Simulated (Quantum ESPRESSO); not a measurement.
# Monolayer H-WS2: surface electronic structure, part 8 of 14

Wanted: the bands by layer, the work function or ionisation potential, and valence spectra of monolayer H-WS2.

What experiments report for this system:
- Spin–orbit splitting, valence band splitting at K: 0.42 eV (k-resolved PEEM (microARPES), EDC fits; transferred single layer on hBN flake, annealed in UHV). “Imaging microscopic electronic contrasts at the interface of single-layer WS2 with oxide and boron nitride substrates”, 2019, arxiv:1903.10400.
- Band energy, valence band maximum at K above the local valence band maximum at Gamma: 0.2 eV (k-resolved PEEM (microARPES), EDC fits; transferred single layer; same offset found on SiO2, TiO2 and hBN; one value quoted for all three substrates (hBN, SiO2, TiO2); bands strongly broadened on the oxides). “Imaging microscopic electronic contrasts at the interface of single-layer WS2 with oxide and boron nitride substrates”, 2019, arxiv:1903.10400.
- Band energy, top valence band at Gamma, binding energy below Fermi level: 1.91 eV (nanoARPES, EDC fit; single-layer region of CVD island on bilayer graphene/SiC; 300 K; Additional peak between bilayer WS2 bands, attributed to a single-layer region; energy relative to Fermi level depends on substrate and doping). “Nanoscale patterning of quasiparticle band alignment”, 2019, arxiv:1903.05345.

Quantum ESPRESSO 7.5; DFT, PBEsol, plane waves, ultrasoft GBRV pseudopotentials, scalar-relativistic (the session's first sound run).

So far, gap on the k-mesh (eV): step 2 (the crystal that the slab is cut from) 1.45; step 3 (relaxation) 1.97; step 8 (with spin–orbit coupling: self-consistent run) 1.63.

### 10. With spin–orbit coupling

Level of this step: DFT, PBEsol, plane waves, norm-conserving PseudoDojo pseudopotentials, with spin-orbit coupling (Quantum ESPRESSO).

The bands are solved at chosen points on the fixed potential.

Contents of bands.in:

```
&control
  calculation = 'bands'
  prefix = 'pes'
  outdir = './tmp'
  pseudo_dir = './pp'
  verbosity = 'high'
/
&system
  ibrav = 0
  nat = 3
  ntyp = 2
  ecutwfc = 74.0
  ecutrho = 296.0
  occupations = 'smearing'
  nbnd = 42
  smearing = 'fd'
  degauss = 0.00147
  noncolin = .true.
  lspinorb = .true.
/
&electrons
  conv_thr = 1.8e-08
  mixing_beta = 0.3
  electron_maxstep = 120
  mixing_mode = 'local-TF'
  diago_full_acc = .true.
/
ATOMIC_SPECIES
S 32.0600 S.upf
W 183.8400 W.upf
CELL_PARAMETERS angstrom
 3.114855210 0.000000000 0.000000000
 -1.557427610 2.697543740 0.000000000
 0.000000000 0.000000000 18.118171630
ATOMIC_POSITIONS crystal
S 0.333333330 0.666666670 0.587019530
W 0.666666670 0.333333330 0.499998010
S 0.333333330 0.666666670 0.412976350
K_POINTS crystal
61
 0.33333333 0.33333333 0.00000000 1
 0.31666667 0.31666667 0.00000000 1
 0.30000000 0.30000000 0.00000000 1
 0.28333333 0.28333333 0.00000000 1
 0.26666667 0.26666667 0.00000000 1
 0.25000000 0.25000000 0.00000000 1
 ! [... 53 more points ...]
 0.34166667 0.31666667 0.00000000 1
 0.33333333 0.33333333 0.00000000 1
```

Launch:

```sh
OMP_NUM_THREADS=1 mpirun -n 4 pw.x -nk 4 -in bands.in > bands.out
```

The program printed:

```text
[banner, memory and clock lines left out]
Program PWSCF v.7.5 starts

          URL

     Atomic positions and unit cell read from directory:
     ./tmp/pes.save/

     Message from routine setup:
     using ibrav=0 with symmetry is DISCOURAGED, use correct ibrav instead

     G-vector sticks info

     bravais-lattice index     =            0
     lattice parameter (alat)  =       5.8862  a.u.
     unit-cell volume          =    1027.3474 (a.u.)^3
     number of atoms/cell      =            3
     number of atomic types    =            2
     number of electrons       =        26.00
     number of Kohn-Sham states=           42
     kinetic-energy cutoff     =      74.0000  Ry
     charge density cutoff     =     296.0000  Ry
     Exchange-correlation= PBESOL
                           (   1   4  10   8   0   0   0)
     Non magnetic calculation with spin-orbit

     celldm(1)=   5.886223  celldm(2)=   0.000000  celldm(3)=   0.000000
     celldm(4)=   0.000000  celldm(5)=   0.000000  celldm(6)=   0.000000

     crystal axes: (cart. coord. in units of alat)
               a(1) = (   1.000000   0.000000   0.000000 )
               a(2) = (  -0.500000   0.866025   0.000000 )
               a(3) = (   0.000000   0.000000   5.816698 )

     reciprocal axes: (cart. coord. in units 2 pi/alat)
               b(1) = (  1.000000  0.577350 -0.000000 )
               b(2) = (  0.000000  1.154701  0.000000 )
               b(3) = (  0.000000 -0.000000  0.171919 )

     PseudoPot. # 1 for S  read from file:
     ./pp/S.upf
     Pseudo is Norm-conserving + core correction, Zval =  6.0
     Generated using ONCVPSP code by D. R. Hamann
     Using radial grid of 1146 points, 10 beta functions with:
                l(1) =   0
                l(2) =   0
                l(3) =   1
                l(4) =   1
                l(5) =   1
                l(6) =   1
                l(7) =   2
                l(8) =   2
                l(9) =   2
               l(10) =   2

     PseudoPot. # 2 for W  read from file:
     ./pp/W.upf
     Pseudo is Norm-conserving + core correction, Zval = 14.0
     Generated using ONCVPSP code by D. R. Hamann
     Using radial grid of 1396 points, 14 beta functions with:
                l(1) =   0
                l(2) =   0
                l(3) =   1
                l(4) =   1
                l(5) =   1
                l(6) =   1
                l(7) =   2
                l(8) =   2
                l(9) =   2
               l(10) =   2
               l(11) =   3
               l(12) =   3
               l(13) =   3
               l(14) =   3

     atomic species   valence    mass     pseudopotential
     S                 6.00    32.06000     S ( 1.00)
     W                14.00   183.84000     W ( 1.00)

     12 Sym. Ops. (no inversion) found

                                    s                        frac. trans.

      isym =  1     identity

 cryst.   s( 1) = (     1          0          0      )
                  (     0          1          0      )
                  (     0          0          1      )

 cart.    s( 1) = (  1.0000000  0.0000000  0.0000000 )
                  (  0.0000000  1.0000000  0.0000000 )
                  (  0.0000000  0.0000000  1.0000000 )

      isym =  2     180 deg rotation - cart. axis [0,1,0]

 cryst.   s( 2) = (    -1          0          0      )
                  (     1          1          0      )
                  (     0          0         -1      )

 cart.    s( 2) = ( -1.0000000 -0.0000000  0.0000000 )
                  (  0.0000000  1.0000000  0.0000000 )
                  (  0.0000000  0.0000000 -1.0000000 )

      isym =  3     120 deg rotation - cryst. axis [0,0,1]

 cryst.   s( 3) = (     0          1          0      )
                  (    -1         -1          0      )
                  (     0          0          1      )

 cart.    s( 3) = ( -0.5000000 -0.8660254  0.0000000 )
                  (  0.8660254 -0.5000000  0.0000000 )
                  (  0.0000000  0.0000000  1.0000000 )

      isym =  4     120 deg rotation - cryst. axis [0,0,-1]

 cryst.   s( 4) = (    -1         -1          0      )
                  (     1          0          0      )
                  (     0          0          1      )

 cart.    s( 4) = ( -0.5000000  0.8660254  0.0000000 )
                  ( -0.8660254 -0.5000000  0.0000000 )
                  (  0.0000000  0.0000000  1.0000000 )

      isym =  5     180 deg rotation - cryst. axis [1,-1,0]

 cryst.   s( 5) = (     0         -1          0      )
[...]
cart.    s( 5) = (  0.5000000 -0.8660254  0.0000000 )
[...]
isym =  6     180 deg rotation - cryst. axis [2,1,0]

 cryst.   s( 6) = (     1          1          0      )
[...]
cart.    s( 6) = (  0.5000000  0.8660254  0.0000000 )
[...]
isym =  7     inv. 180 deg rotation - cart. axis [0,0,1]

 cryst.   s( 7) = (     1          0          0      )
[...]
cart.    s( 7) = (  1.0000000  0.0000000  0.0000000 )
[...]
isym =  8     inv. 180 deg rotation - cart. axis [1,0,0]

 cryst.   s( 8) = (    -1          0          0      )
[...]
cart.    s( 8) = ( -1.0000000 -0.0000000  0.0000000 )
[...]
isym =  9     inv.  60 deg rotation - cryst. axis [0,0,1]

 cryst.   s( 9) = (    -1         -1          0      )
[...]
cart.    s( 9) = ( -0.5000000  0.8660254  0.0000000 )
[...]
isym = 10     inv.  60 deg rotation - cryst. axis [0,0,-1]

 cryst.   s(10) = (     0          1          0      )
[...]
cart.    s(10) = ( -0.5000000 -0.8660254  0.0000000 )
[...]
isym = 11     inv. 180 deg rotation - cryst. axis [0,1,0]

 cryst.   s(11) = (     1          1          0      )
                  (     0         -1          0      )
                  (     0          0          1      )

 cart.    s(11) = (  0.5000000  0.8660254  0.0000000 )
                  (  0.8660254 -0.5000000  0.0000000 )
                  (  0.0000000  0.0000000  1.0000000 )

      isym = 12     inv. 180 deg rotation - cryst. axis [1,1,0]

 cryst.   s(12) = (     0         -1          0      )
                  (    -1          0          0      )
                  (     0          0          1      )

 cart.    s(12) = (  0.5000000 -0.8660254  0.0000000 )
                  ( -0.8660254 -0.5000000  0.0000000 )
                  (  0.0000000  0.0000000  1.0000000 )

   Cartesian axes

     site n.     atom                  positions (alat units)
         1        S      tau(   1) = (  -0.0000000   0.5773503   3.4145152  )
[...]
k(    4) = (   0.2833333   0.4907477   0.0000000), wk =   0.0163934
        k(    5) = (   0.2666667   0.4618802   0.0000000), wk =   0.0163934
        k(    6) = (   0.2500000   0.4330127   0.0000000), wk =   0.0163934
        k(    7) = (   0.2333333   0.4041452   0.0000000), wk =   0.0163934
        k(    8) = (   0.2166667   0.3752777   0.0000000), wk =   0.0163934
        k(    9) = (   0.2000000   0.3464102   0.0000000), wk =   0.0163934
        k(   10) = (   0.1833333   0.3175426   0.0000000), wk =   0.0163934
        k(   11) = (   0.1666667   0.2886751   0.0000000), wk =   0.0163934
        k(   12) = (   0.1500000   0.2598076   0.0000000), wk =   0.0163934
        k(   13) = (   0.1333333   0.2309401   0.0000000), wk =   0.0163934
        k(   14) = (   0.1166667   0.2020726   0.0000000), wk =   0.0163934
        k(   15) = (   0.1000000   0.1732051   0.0000000), wk =   0.0163934
        k(   16) = (   0.0833333   0.1443376   0.0000000), wk =   0.0163934
[...]
cryst. coord.
[...]
k(   54) = (   0.3916667   0.2166667   0.0000000), wk =   0.0163934
        k(   55) = (   0.3833333   0.2333333   0.0000000), wk =   0.0163934
        k(   56) = (   0.3750000   0.2500000   0.0000000), wk =   0.0163934
        k(   57) = (   0.3666667   0.2666667   0.0000000), wk =   0.0163934
        k(   58) = (   0.3583333   0.2833333   0.0000000), wk =   0.0163934
        k(   59) = (   0.3500000   0.3000000   0.0000000), wk =   0.0163934
        k(   60) = (   0.3416667   0.3166667   0.0000000), wk =   0.0163934
        k(   61) = (   0.3333333   0.3333333   0.0000000), wk =   0.0163934

     Dense  grid:    88225 G-vectors     FFT dimensions: (  36,  36, 192)

     Dynamical RAM for                 wfc:      14.16 MB

     Dynamical RAM for     wfc (w. buffer):      14.16 MB

     Dynamical RAM for           str. fact:       2.69 MB

     Dynamical RAM for           local pot:       0.00 MB

     Dynamical RAM for          nlocal pot:      21.91 MB

     Dynamical RAM for                qrad:      19.34 MB

     Dynamical RAM for          rho,v,vnew:      38.94 MB

     Dynamical RAM for           G-vectors:       5.72 MB

     Dynamical RAM for          h,s,v(r/c):       0.32 MB

     Dynamical RAM for          <psi|beta>:       0.17 MB

     Dynamical RAM for                 psi:      28.31 MB

     Dynamical RAM for                hpsi:      28.31 MB

     Dynamical RAM for      wfcinit/wfcrot:      21.27 MB

     The potential is recalculated from file :
     ./tmp/pes.save/charge-density

     Starting wfcs are   36 randomized atomic wfcs +    6 random wfcs

     Band Structure Calculation
     Davidson diagonalization with overlap

     Computing kpt #:     1  of    16 on this pool

     Computing kpt #:     2  of    16 on this pool

     Computing kpt #:     3  of    16 on this pool

     Computing kpt #:     4  of    16 on this pool

     Computing kpt #:     5  of    16 on this pool

     Computing kpt #:     6  of    16 on this pool

     Computing kpt #:     7  of    16 on this pool

     Computing kpt #:     8  of    16 on this pool

     Computing kpt #:     9  of    16 on this pool

     Computing kpt #:    10  of    16 on this pool

     Computing kpt #:    11  of    16 on this pool

     Computing kpt #:    12  of    16 on this pool

     Computing kpt #:    13  of    16 on this pool

     Computing kpt #:    14  of    16 on this pool

     Computing kpt #:    15  of    16 on this pool

     Computing kpt #:    16  of    16 on this pool

     ethr =  6.92E-11,  avg # of iterations = 66.1

     End of band structure calculation

          k = 0.3333 0.5774 0.0000 ( 11058 PWs)   bands (ev):

   -73.5009 -73.5009 -45.0293 -45.0180 -35.4168 -35.3583 -35.2768 -35.2571
   -12.2424 -12.1253 -12.1099 -12.0044  -5.9210  -5.8706  -5.4307  -5.3924
    -4.7523  -4.3960  -3.8801  -3.7435  -3.2393  -3.1974  -2.3931  -2.3246
    -0.0555   0.3480   2.1712   2.2186   3.3568   3.3986   4.1833   4.6127
     5.9489   6.2287   6.7442   6.7488   7.1251   7.5844   9.4102   9.4595
    10.6782  10.8092

          k = 0.3167 0.5485 0.0000 ( 11044 PWs)   bands (ev):

   -73.5010 -73.5010 -45.0289 -45.0177 -35.4166 -35.3601 -35.2736 -35.2555
   -12.2558 -12.1319 -12.1157 -12.0203  -5.8997  -5.8499  -5.5008  -5.4468
    -4.6594  -4.3402  -3.8542  -3.7411  -3.2584  -3.2179  -2.3630  -2.3002
    -0.0922   0.2999   2.2170   2.2774   3.3742   3.4119   4.1511   4.5749
     5.9152   6.1889   6.7006   6.7191   7.2229   7.6611   9.3911   9.4369
    10.5412  10.6626

          k = 0.3000 0.5196 0.0000 ( 11052 PWs)   bands (ev):

   -73.5013 -73.5013 -45.0276 -45.0168 -35.4151 -35.3634 -35.2656 -35.2512
   -12.2988 -12.1524 -12.1341 -12.0708  -5.8337  -5.7857  -5.6259  -5.5605
    -4.4620  -4.2170  -3.7824  -3.7389  -3.3112  -3.2716  -2.2774  -2.2281
    -0.1941   0.1718   2.3366   2.4212   3.4184   3.4447   4.0574   4.4578
     5.8289   6.0866   6.6845   6.7117   7.3948   7.8284   9.3130   9.3498
    10.2059  10.3003

          k = 0.2833 0.4907 0.0000 ( 11054 PWs)   bands (ev):

   -73.5019 -73.5019 -45.0254 -45.0151 -35.4113 -35.3659 -35.2550 -35.2450
[...]
9.8139   9.8745

          k = 0.2667 0.4619 0.0000 ( 11040 PWs)   bands (ev):

[...]
9.4601   9.4668

          k = 0.2500 0.4330 0.0000 ( 11066 PWs)   bands (ev):

[...]
9.1315   9.2424

          k = 0.2333 0.4041 0.0000 ( 11066 PWs)   bands (ev):

[...]
8.9777   9.2054

          k = 0.2167 0.3753 0.0000 ( 11064 PWs)   bands (ev):

[...]
8.9757   9.0329

          k = 0.2000 0.3464 0.0000 ( 11068 PWs)   bands (ev):

[...]
8.7315   8.7612

          k = 0.1833 0.3175 0.0000 ( 11046 PWs)   bands (ev):

[...]
8.4249   8.4881

          k = 0.1667 0.2887 0.0000 ( 11032 PWs)   bands (ev):

[...]
8.3498   8.4258

          k = 0.1500 0.2598 0.0000 ( 11052 PWs)   bands (ev):

[...]
8.5056   8.5306

          k = 0.1333 0.2309 0.0000 ( 11020 PWs)   bands (ev):

[...]
8.5347   8.5547

          k = 0.1167 0.2021 0.0000 ( 11000 PWs)   bands (ev):

[...]
8.3217   8.3474

          k = 0.1000 0.1732 0.0000 ( 11000 PWs)   bands (ev):

[...]
7.9271   7.9349

          k = 0.0833 0.1443 0.0000 ( 10982 PWs)   bands (ev):

[...]
7.4970   7.4971

[...]
k = 0.3917 0.4763 0.0000 ( 11052 PWs)   bands (ev):

[...]
9.7837   9.9809

          k = 0.3833 0.4907 0.0000 ( 11054 PWs)   bands (ev):

[...]
9.9559  10.1379

          k = 0.3750 0.5052 0.0000 ( 11034 PWs)   bands (ev):

[...]
10.1273  10.2924

          k = 0.3667 0.5196 0.0000 ( 11050 PWs)   bands (ev):

[...]
10.2898  10.4403

          k = 0.3583 0.5340 0.0000 ( 11050 PWs)   bands (ev):

[...]
10.4369  10.5765

          k = 0.3500 0.5485 0.0000 ( 11038 PWs)   bands (ev):

[...]
10.5599  10.6930

          k = 0.3417 0.5629 0.0000 ( 11046 PWs)   bands (ev):

[...]
-4.7261  -4.3827  -3.8711  -3.7420  -3.2437  -3.2021  -2.3861  -2.3192
    -0.0643   0.3364   2.1828   2.2337   3.3617   3.4026   4.1760   4.6047
     5.9394   6.2173   6.7236   6.7314   7.1615   7.6089   9.4078   9.4562
    10.6459  10.7768

          k = 0.3333 0.5774 0.0000 ( 11058 PWs)   bands (ev):

   -73.5009 -73.5009 -45.0293 -45.0180 -35.4168 -35.3583 -35.2768 -35.2571
   -12.2424 -12.1253 -12.1099 -12.0044  -5.9210  -5.8706  -5.4307  -5.3924
    -4.7523  -4.3960  -3.8801  -3.7435  -3.2393  -3.1974  -2.3931  -2.3246
    -0.0555   0.3480   2.1712   2.2186   3.3568   3.3986   4.1833   4.6127
     5.9489   6.2287   6.7442   6.7488   7.1251   7.5844   9.4102   9.4595
    10.6782  10.8092

     XML data file, pseudopotentials, collected wavefunctions

                                        0.00s GPU  (    1041 calls)
```

It took 2.6 min on 4 MPI ranks of Intel Xeon 6975P-C (Granite Rapids), shared host; 11 min of CPU time.

Numbers from this step:

```
gap on the path              : 1.629 eV
least direct gap on the path : 1.823 eV
valence top on path          : 4.00e-4 eV
```

The electronic bands at the labelled points (eV, zero at the valence-band maximum; v1 is the highest filled band, c1 the lowest empty one):

```csv
point,v4,v3,v2,v1,c1,c2,c3,c4
K,-2.74,-2.67,-0.40,0.00,1.82,1.87,3.01,3.05
halfway,-1.61,-1.55,-1.22,-0.99,1.63,1.86,2.69,2.69
Γ,-1.59,-1.59,-0.43,-0.43,2.77,2.77,2.82,2.82
halfway,-1.91,-1.91,-1.17,-1.17,2.01,2.01,2.51,2.51
M,-1.43,-1.43,-1.09,-1.09,2.85,2.85,3.32,3.32
halfway,-2.47,-2.46,-0.81,-0.47,2.47,2.65,3.30,3.54
K,-2.74,-2.67,-0.40,0.00,1.82,1.87,3.01,3.05
```

The path shows an indirect gap of 1.63 eV (valence top at K, conduction bottom between K and Γ). The least direct gap is 1.82 eV.

(Continued in part 9 of 14.)

[Logs are printed without paths, hosts, clocks, repeated set-up lines and the standing remarks that a program may print on its own settings, such as how far it seeks lower states.]

[Hosts, paths, dates, database ids (printed as entryN), source tags and the programs' standing remarks are cut or masked in the printed files.]

[Maps of the electrostatic potential energy from the unnamed code leave out the sawtooth potential of an applied field or a dipole correction, so their vacuum need not be flat; work functions include it.]
